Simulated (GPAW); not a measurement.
Diamond (Fd-3m, 2 atoms a cell), treated twice.

```cif
data_structure
_symmetry_space_group_name_H-M 'P 1'
_symmetry_Int_Tables_number 1
_cell_length_a 2.5221
_cell_length_b 2.5221
_cell_length_c 2.5221
_cell_angle_alpha 60.000
_cell_angle_beta 60.000
_cell_angle_gamma 60.000
_cell_volume 11.34
loop_
_atom_site_label
_atom_site_type_symbol
_atom_site_fract_x
_atom_site_fract_y
_atom_site_fract_z
_atom_site_occupancy
C1 C 0.00000 0.00000 0.00000 1
C2 C 0.25000 0.25000 0.25000 1
```

The cell and positions come from the Crystallography Open Database and are kept as given unless a step says otherwise.

The first (GPAW, G0W0 on LDA, PAW, 8×8×8 mesh, 59 bands, screening to 175 eV, Godby-Needs plasmon pole) moved the gap on the mesh from 4.10 eV to 5.38 eV.

Question: What gap does the second give (GPAW, G0W0 with rALDA vertex on LDA, PAW, 8×8×8 mesh, 27 bands, screening to 105 eV, Godby-Needs plasmon pole)?

5.28 eV, that is −0.09 eV from the first. 

These stock PAW sets were not made for GW.

In the G0W0 with rALDA vertex run levels were corrected at 2 k points alone, so a gap called «on the mesh» is the least over those, and an edge elsewhere would be missed.

Wall times in the study that this comes from, which may hold more runs than are used here (GPAW, LDA, C, 2 atoms, k-mesh 8×8×8, cutoff 600 eV), all on 8 MPI ranks of AMD EPYC 9R45 (Zen 5), shared host:

| run | bands | screening cutoff | frequencies | wall time |
| --- | --- | --- | --- | --- |
| states at fixed density | 69 | – | – | 2.9 s |
| GW | 59 | 175 eV | plasmon pole | 37 s |
| GW | 27 | 105 eV | plasmon pole | 11 s |

Each time is that of one step. Some steps read the files of earlier runs, which need not all be listed here.

[Paths, hosts, dates, memory and timing lines, banners, echoed tables and standing remarks are left out of the program output.]

[Logs are printed without paths, hosts, clocks, repeated set-up lines and the standing remarks that a program may print on its own settings, such as how far it seeks lower states.]

[Runs of the session that timed out or met a known fault of the program may be left out.]

[Hosts, paths, dates, database ids (printed as entryN), source tags and the programs' standing remarks are cut or masked in the printed files.]
